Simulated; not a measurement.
# AlN (P6_3mc): Mg_i (void), q = +1, part 2 of 2

Aim: the structure, spin and electronic states of Mg_i (void) in AlN (P6_3mc) with charge +1. The model is a cell of 72 host atoms with 1 Mg put in.

Plane-wave PAW DFT, r2SCAN; relaxation and single points of a defect supercell at fixed charge in a uniform background.

So far: Starting point; Relaxation, r2SCAN.

## 2. Relaxation, r2SCAN (continued)

Level of this step: plane-wave PAW DFT, r2SCAN; relaxation of all atoms of a defect supercell at fixed charge in a uniform background; PAW set soft_1.

Step by step:

```tsv
step	energy less that of the first step (eV)	largest force component (eV/Å)
1	0.0000	7.4705
2	-4.4671	3.9889
3	-6.0468	1.8042
4	-6.4098	0.5721
5	-6.1002	1.3770
6	-6.4838	0.1268
7	-6.4885	0.0512
8	-6.4888	0.0674
9	-6.4851	0.0954
10	-6.4876	0.0623
11	-6.4895	0.0110
```

Relaxation steps 5, 9, 10 were tried and not accepted.

The atoms that moved most (Å, from the sites as typed, ahead of the random displacement, the mean shift of all atoms taken out):

```tsv
atom	dx	dy	dz	length
Al41	-0.177	0.103	-0.174	0.269
Al65	0.178	0.102	-0.172	0.268
Al33	-0.001	-0.204	-0.172	0.267
N20	0.098	0.056	-0.091	0.145
N28	0.002	-0.112	-0.090	0.144
N44	-0.096	0.054	-0.092	0.143
Al66	0.000	-0.009	0.137	0.137
Al34	0.008	0.005	0.136	0.136
```

The largest force component ends at 0.0110 eV/Å, within the tolerance of 0.02 eV/Å. The energy fell by 6.49 eV, counted from the randomly displaced start.

Neighbours of Mg73 at the end:

```tsv
atom	distance (Å)
N43	2.017
N67	2.017
N35	2.018
Al41	2.290
Al65	2.293
Al33	2.293
N68	2.309
N36	2.310
N60	2.319
```

## 3. Single point on the relaxed structure

The relaxed structure is kept and the sampling changed to a 2×2×2 shifted mesh. This run also reports how far each state near the gap is spread, and the spin density at the nuclei.

The sampling is now a 2×2×2 shifted mesh.

qp1_M1.point/input.yaml

```yaml
crystal:
  checkpoint: "../qp1_M1.relax.run"
  host: checkpoint
total_charge: 1
basis:
  ecutwfc: 500
  xc_grid: 2
hamiltonian:
  xc: r2scan
  pseudopotentials: { kind: paw, paw: { folder: soft_1 } }
kpoints:
  mp_grid: { grid: [2, 2, 2], shift: [0.5, 0.5, 0.5] }
magnetization:
  spin_polarized: true
  initial_magnetization: 1
  spin_locking: { lock_magnetization: hard }
scf:
  occupations: { method: fermi_dirac, width: 0.01 }
  max_iter: 80
output:
  forces: true
  eigenvalues: true
  charged_corrections:
    epsilon: [4.49, 4.49, 4.72]
    static_epsilon: [8.15, 8.15, 9.65]
    defect_position: [0.666667, 0.666667, 0.345]
  eigenstates: { localisation: true }
  populations: true
  efg: {}
  band_densities: [{ bands: [v1, v1] }, { bands: [c1, c1] }]
  write_density: true
  write_potential: true
  volumetric_format: npy
  elf: true
checkpoint:
  read: "../qp1_M1.relax.run"
  write: "../qp1_M1.point.run"
  compress: false
  write_wavefunctions: false
  write_every: 100000
```

On the command line:

```console
dft run input.yaml --threads 4 --pin off --max-ram 7536MiB --backend cpu --events-out ev --progress --plain --runs-dir out
```

Numbers of over 12 decimals in the logs are rounded to 6 here.

The program printed:

```text
[...]
crystal.checkpoint: the structure is that of <dir>, a `relax` run, at its step 11: its result, under r2scan at a charge of 1 e; 73 atoms read, 0 with a starting moment; crystal.structure_sha256 for this input is
[...]
Crystal: 73 atoms, lattice volume = 748.907 Å³
Basis set: ecut = 500 eV, 18913 PW (Γ), exchange–correlation on 144×144×150 points (8 copies of the dense FFT grid, shifted against one another)
Bands: 222, of which v1, the nominal top of the filled ones, is band 149 counted from 1 (148 counted from 0)
Symmetry: 1 space group operations
[...]
k-points: 4 of 8 (time reversal used)
[...]
Stability of the state it starts from, as read at its close in the collinear treatment: not read, because the mixer in use, unlike msr1, does not test its closes by its own steps (another_mixer); its run was given moments
Starting moments: Σ|m| = 1 μB on 73 of 73 sites; this step starts from the density that it was given
[...]
SCF iter  10: F=-35354.427187 eV  HF=-35354.427187 eV  |F-HF|=1.75e-10  |Δ(HF+E_count)|=  6.04e-10  Δρ=3.68e-7 (↑3.68e-7 ↓3.53e-7)  dr2=2.47e-9  dr2_τ=2.97e-11  dr2_m=1.26e-10  M=1.000 μB ∫|m|=1.101 μB  ethr=5.74e-12  ⟨swp⟩=6.5  Hψ=7416  notcnv=0
SCF 1 converged in 10 iterations: F = -35354.427187 eV  dr2 = 2.47e-9
[...]
this state was not tested for a lower state beside it, because the mixer in use, unlike msr1, does not test its closes by its own steps (another_mixer; see scf.mixing.algorithm and scf.lower_state_search)
SCF converged after 10 iterations
Magnetization: 1.0000 μB (149.0000 up, 148.0000 down)
Absolute magnetization: 1.1021 μB (∫|ρ↑−ρ↓|, with the PAW one-centre terms)
[...]
Per-site moments (μB) at R_I (Å): [(-1.7182130734542403e-5, 0.771719), (0.000140182, 0.780071), (0.00301144, 0.776868), [... 70 left out ...]
Free energy (F): -35354.427187 eV
[...]
Internal energy: -35354.427187 eV  (E = F + TS)
E sigma→0 (E₀):  -35354.427187 eV
Fermi energy:    12.050682 (↑ 12.122012, ↓ 9.742389) eV
[...]
--- Forces (eV/Å), atoms counted from 1 ---
  atom   1  Al     0.03432353    -0.01321623    -0.03047667
  atom   2  Al    -0.03173921     0.02166256    -0.02435972
  [... 30 atoms left out ...]
  atom  33  Al     0.03861373    -0.00111864    -0.01956733
  [... 1 atom left out ...]
  atom  35  N      0.00152934     0.03649853     0.04062634
  atom  36  N     -0.03407526     0.01315777     0.01731761
  [... 4 atoms left out ...]
  atom  41  Al     0.03347590    -0.02930242    -0.01102370
  [... 1 atom left out ...]
  atom  43  N      0.04916209    -0.04695889     0.02177302
  [... 16 atoms left out ...]
  atom  60  N     -0.05786626     0.04283587     0.03494579
  [... 4 atoms left out ...]
  atom  65  Al     0.00398035    -0.03388633    -0.02308285
  [... 1 atom left out ...]
  atom  67  N     -0.02199935    -0.00107092     0.03669890
  atom  68  N     -0.03152004     0.02687583     0.01866070
  [... 4 atoms left out ...]
  atom  73  Mg     0.01595835    -0.01651549    -0.01952503
  max |Σ_I F_I| component: 5.74e-2 eV/Å
--- PAW observables at the nuclei: V_zz in 10²¹ V/m², potentials from the cell's mean, atoms counted from 1 ---
  [... 64 lines on atoms farther from the defect left out ...]
  atom  33  Al V_zz =    -4.257370   η = 0.2281   by run symmetry: allowed
            electrostatic potential = -1230.816150 V   contact ρ = 10108.820120 e/Å³   contact ρ_s (e/Å³): all electrons +0.177559, valence +0.176551
  [... 2 lines on atoms farther from the defect left out ...]
  atom  35  N  V_zz =    +0.661794   η = 0.4099   by run symmetry: allowed
[...]
atom  36  N  V_zz =    -1.068993   η = 0.5617   by run symmetry: allowed
[...]
atom  41  Al V_zz =    -4.321079   η = 0.2210   by run symmetry: allowed
[...]
atom  43  N  V_zz =    +0.681234   η = 0.4389   by run symmetry: allowed
[...]
atom  60  N  V_zz =    -1.085229   η = 0.5832   by run symmetry: allowed
[...]
atom  65  Al V_zz =    -4.263100   η = 0.2251   by run symmetry: allowed
[...]
atom  67  N  V_zz =    +0.670634   η = 0.4091   by run symmetry: allowed
[...]
atom  68  N  V_zz =    -1.069244   η = 0.5736   by run symmetry: allowed
[...]
atom  73  Mg V_zz =    +0.936242   η = 0.0160   by run symmetry: allowed
[...]
F Makov-Payne    = n/a  (the rows are of the electrons' constant alone; dft place-levels tells what screens the charge)
[...]
--- Band table (eV; the first three rows and the last of 8) ---
[...]
[... further k-points left out ...]
--- Löwdin populations: 73 sites ---
  site symbol       q [e]    m [muB]
     0     Al      1.8460     0.0021
     1     Al      1.8597     0.0018
  [... 30 atoms left out ...]
    32     Al      1.9527     0.0131
  [... 1 atom left out ...]
    34      N      6.1086     0.0568
    35      N      6.0835    -0.0002
  [... 4 atoms left out ...]
    40     Al      1.9526     0.0131
  [... 1 atom left out ...]
    42      N      6.1089     0.0580
  [... 16 atoms left out ...]
    59      N      6.0825    -0.0001
  [... 4 atoms left out ...]
    64     Al      1.9528     0.0133
  [... 1 atom left out ...]
    66      N      6.1087     0.0566
    67      N      6.0837    -0.0001
  [... 4 atoms left out ...]
    72     Mg      8.2738     0.0010
  spilling = 0.008695 (of n_electrons = 297.000000)
--- Band densities, each state counted as filled ---
  window                                       electrons  max residual (eV)  cut levels
  bands: [v1, v1]                    1.000000 + 1.000000             1.7e-4           0
  bands: [c1, c1]                    1.000000 + 1.000000             3.6e-4           0
```

Run time: 3.5 min. Hardware: 4 threads of Arm Neoverse V2, shared host; peak memory 4.6 GiB.

Reading the cycles: dr2 is the Hartree energy of the density residual (eV), the measure of convergence; HF is the Harris–Foulkes estimate of the energy, which meets the free energy F at convergence.

Under r2SCAN at a 2×2×2 shifted mesh the largest force component on this structure is 0.06 eV/Å.

From eigenstates.tsv, first k-point; energies on the run's zero. The participation number counts the atoms that a state is spread over, of 73; bands count from 0.

```tsv
spin	band	energy (eV)	occupation	participation	largest share on	share
down	142	6.556	1.00	38.5	N24	0.05
down	143	6.605	1.00	36.3	N59	0.07
down	144	6.750	1.00	39.6	N67	0.04
down	145	6.781	1.00	38.3	N3	0.05
down	146	6.798	1.00	38.6	N11	0.05
down	147	6.918	1.00	40.8	N11	0.04
down	148	12.884	0.00	43.8	Al58	0.05
down	149	12.980	0.00	66.4	Al65	0.02
down	150	13.122	0.00	66.9	N60	0.03
down	151	13.249	0.00	62.9	Al66	0.04
down	152	13.328	0.00	63.6	Al57	0.03
up	143	6.591	1.00	36.6	N59	0.07
up	144	6.735	1.00	39.8	N39	0.05
up	145	6.771	1.00	37.6	N3	0.05
up	146	6.786	1.00	37.7	N47	0.05
up	147	6.909	1.00	39.7	N11	0.04
up	148	11.563	1.00	14.4	Al34	0.12
up	149	12.951	0.00	66.4	Al33	0.02
up	150	13.085	0.00	67.0	Al9	0.02
up	151	13.170	0.00	69.4	Al41	0.02
up	152	13.296	0.00	64.1	Al25	0.03
up	153	13.342	0.00	65.4	Al65	0.03
```

Under r2SCAN at the first k-point of a 2×2×2 shifted mesh, the highest filled state is spin up, spread over 14 of 73 atoms, and the lowest empty one, 1.32 eV above it, is spin down, spread over 44 of 73 atoms.

Löwdin populations of the atoms near the centre, and their excess over far atoms of the same element, which can also hold differences between inequivalent host sites (the log counts sites from 0):

```tsv
atom	distance from the centre (Å)	electrons	excess
Mg73	0.00	8.274	-
N35	2.02	6.109	0.046
N43	2.02	6.109	0.047
N67	2.02	6.109	0.047
Al41	2.29	1.953	0.100
Al33	2.29	1.953	0.100
Al65	2.29	1.953	0.100
N36	2.31	6.084	0.021
```

The largest moments in the atoms' spheres: N43 0.05, N35 0.04, N67 0.04, N72 0.02, N40 0.02, N64 0.02 μB.

Isotropic hyperfine couplings from the contact spin densities (Fermi contact term with core polarisation, no dipolar part), the largest:

```tsv
atom	isotope	distance from the centre (Å)	contact spin density (e/Å³)	A (MHz)
N43	14N	2.02	1.01	48.4
N67	14N	2.02	1.00	47.9
N35	14N	2.02	0.997	47.7
Al34	27Al	2.45	0.262	45.3
Al66	27Al	2.45	0.262	45.2
Al58	27Al	2.45	0.258	44.6
Al41	27Al	2.29	0.180	31.1
Al65	27Al	2.29	0.180	31.0
Al33	27Al	2.29	0.178	30.7
Al13	27Al	5.44	0.167	28.9
```

Spin density in the ac plane at fractional y = 0.667, through the centre, with atoms of Mg within 0.45 Å of it.

Ten even steps from '_' (0.00 e/Å³) to '@' (0.14 e/Å³), each cell a mean:
```
____________________________________________________
____________________________________________________
____________________________________________________
____________________________________________________
____________________________________________________
____________________________________________________
____________________________________________________
____________________________________________________
______________________________..::::::..____________
____________________________::==++**++==::__________
____________________________--**%%@@@@##--..________
____________________________::++%%@@@@**--__________
______________________________::++**++--____________
________________________________..::::______________
____________________________________________________
____________________________________________________
____________________________________________________
____________________________________________________
____________________________________________________
____________________________________________________
____________________________________________________
____________________________________________________
____________________________________________________
____________________________________________________
```
Columns run along a (9.3 Å), rows up along c (10.0 Å). Atoms in or near the plane, at fractional coordinates: Mg at (0.67, 0.35).

ELF in the ac plane at fractional y = 0.667, through the centre, with atoms of Mg within 0.45 Å of it. It is the smooth field of the valence electrons, not physical close to the nuclei.

Ten even steps from '0' (0.02) to '9' (0.86), each cell a mean:
```
01599962002799851014899841
01589962002699841003799730
00367741001467520002576420
00133310000122210000122100
00122210000223210001232210
01467641002578741003688630
01589962002799851004899830
01589862002689730002689730
00367641001466421111466510
00123310000133235664233200
00122210000112368996321100
01467741001566567886456520
01599962002799744444699730
01589852002689730002699730
00367641001467512321477520
00123210000133213121133200
00122210000122202321122100
01467752002467630002576520
02699972003799851014899841
01589862002699841003799730
00367641001477630002577520
00123310000133210000233200
00112210000122210000122210
01467741002577631003677630
```
Columns run along a (9.3 Å), rows up along c (10.0 Å). Atoms in or near the plane, at fractional coordinates: Mg at (0.67, 0.35).

Electrostatic potential energy in the ac plane at fractional y = 0.667, through the centre, with atoms of Mg within 0.45 Å of it. With pseudopotentials it is smooth inside the atoms' cores, unlike the true potential.

Ten even steps from '_' (-2 eV) to '@' (12 eV), each cell a mean:
```
@@%%**--..::**%%@@@@%%++::..--##%%@@%%##==....++##%%
@@@@%%**++**%%@@@@@@@@##++++**%%@@@@@@%%##++++##%%@@
@@@@@@%%%%%%@@@@@@@@@@%%%%##%%@@@@@@@@@@%%%%%%%%@@@@
@@@@%%%%##%%%%@@@@@@@@%%######%%@@@@@@%%%%####%%%%@@
%%%%##++====**%%%%%%%%**==--==##%%%%%%##++----++##%%
%%%%**::__..++##%%%%##++..__::**%%%%%%##==__..==##%%
@@%%**--..::++%%@@@@%%**--..==##%%@@@@##++::::++##@@
@@@@%%**++++##@@@@@@@@%%**++##%%@@@@@@@@##****##@@@@
@@@@@@%%##%%@@@@@@@@@@%%%%##%%@@@@@@@@@@%%%%%%%%@@@@
@@@@%%######%%@@@@@@%%##****##@@@@@@@@@@##****##%%@@
%%%%##++--==**%%%%%%##++::::==##@@@@@@%%++::::++##%%
%%##**::__..++##%%%%##==____::**%%@@@@##--____==**%%
@@%%**--..--**%%@@@@%%**--::==**######**==::--++%%@@
@@@@%%**++**%%@@@@@@@@%%**++++==::..::==++++**%%@@@@
@@@@@@%%%%%%@@@@@@@@@@@@%%##++..________++##%%@@@@@@
@@@@%%%%####%%@@@@@@@@@@%%##++__________==##%%@@@@@@
%%%%##++--==**##%%%%%%##****==..________==****####%%
%%##**::__..++##%%%%##++----====::..::--++==--==**##
%%%%**--..::**%%%%%%##++::::++####****##**--::==**%%
@@@@%%**++**##@@@@@@%%**++==**%%@@@@@@%%##++==**##%%
@@@@@@%%##%%@@@@@@@@%%%%####%%@@@@@@@@@@%%####%%%%@@
@@@@%%######%%@@@@@@%%########%%@@@@@@%%%%######%%@@
%%%%**==--==**%%%%%%##**==--++##%%%%%%##++====**##%%
%%##++::__..++##%%%%##==..__--**%%%%%%**--__..==##%%
```
Columns run along a (9.3 Å; values clipped at the 3rd and 97th percentile), rows up along c (10.0 Å). Atoms in or near the plane, at fractional coordinates: Mg at (0.67, 0.35).

From the caveats of place-levels on the r2SCAN run of this state at a 2×2×2 shifted mesh, each cut to its opening words:

- charge +1 (1 μB): it parts from the run at its places by a charge that spreads by about 1.8 Å along one vector (1.4 Å or more is wide), by the spins about the atoms, where the [...]
- charge +1 (1 μB): its displacements don't fall off away from the defect: farther atoms stand 0.037 Å off the host's places
- charge +1 (1 μB): flagged: stability check not made

## 4. Outcome

| Quantity | Value |
| --- | --- |
| charge | +1 |
| total moment | 1.00 μB, locked in the input |
| energy gained in the first finished relaxation of this state as set up | 6.49 eV, from the start as set up |
| largest displacement from the places given at the start | 0.27 Å |
| neighbours of Mg73 | N 2.02, N 2.02, N 2.02, Al 2.29, Al 2.29, Al 2.29, N 2.31, N 2.31, N 2.32 Å |
| highest filled state at the first k-point | spin up, spread over 14 of 73 atoms |
| lowest empty state at the first k-point | 1.32 eV above it, spin down, spread over 44 of 73 atoms |

What this shows: At charge +1 the cell relaxes by 6.49 eV from its start (a figure that depends in part on that start) in its first finished relaxation; after the last one (r2SCAN) atoms stand up to 0.27 Å from the places given at the start; at the first k-point the highest filled state is spread over 14 of 73 atoms and the lowest empty one lies 1.32 eV above it. place-levels (r2SCAN) holds charge +1 at 1 μB, and puts (+2/+1) at 4.45 eV and (+1/0) at 4.85 eV above the valence top, with a gap of 4.88 eV. The energy fell by 6.490 eV from the randomly displaced start; against the sites as typed, Al41 ends farthest off, by 0.27 Å, once the mean shift is taken out. Against a neutral run at the same places, place-levels reads the difference in charge as wide (1.81 Å where it is widest against the cell, wide from 1.40 Å); the carrier so read can be that of either run. Keep in mind: r2SCAN makes the gap too small and tends to spread out bound carriers.

[Logs are printed without paths, hosts, clocks, repeated set-up lines and the standing remarks that a program may print on its own settings, such as how far it seeks lower states.]

[Hosts, paths, dates, database ids (printed as entryN), source tags and the programs' standing remarks are cut or masked in the printed files.]

[A defect's name tells the site on which it was built; relaxed atoms can leave that site.]

[For some hosts the program warned that the k-mesh of the response run may be too coarse for force constants and the static dielectric constant; such warnings are not shown here.]
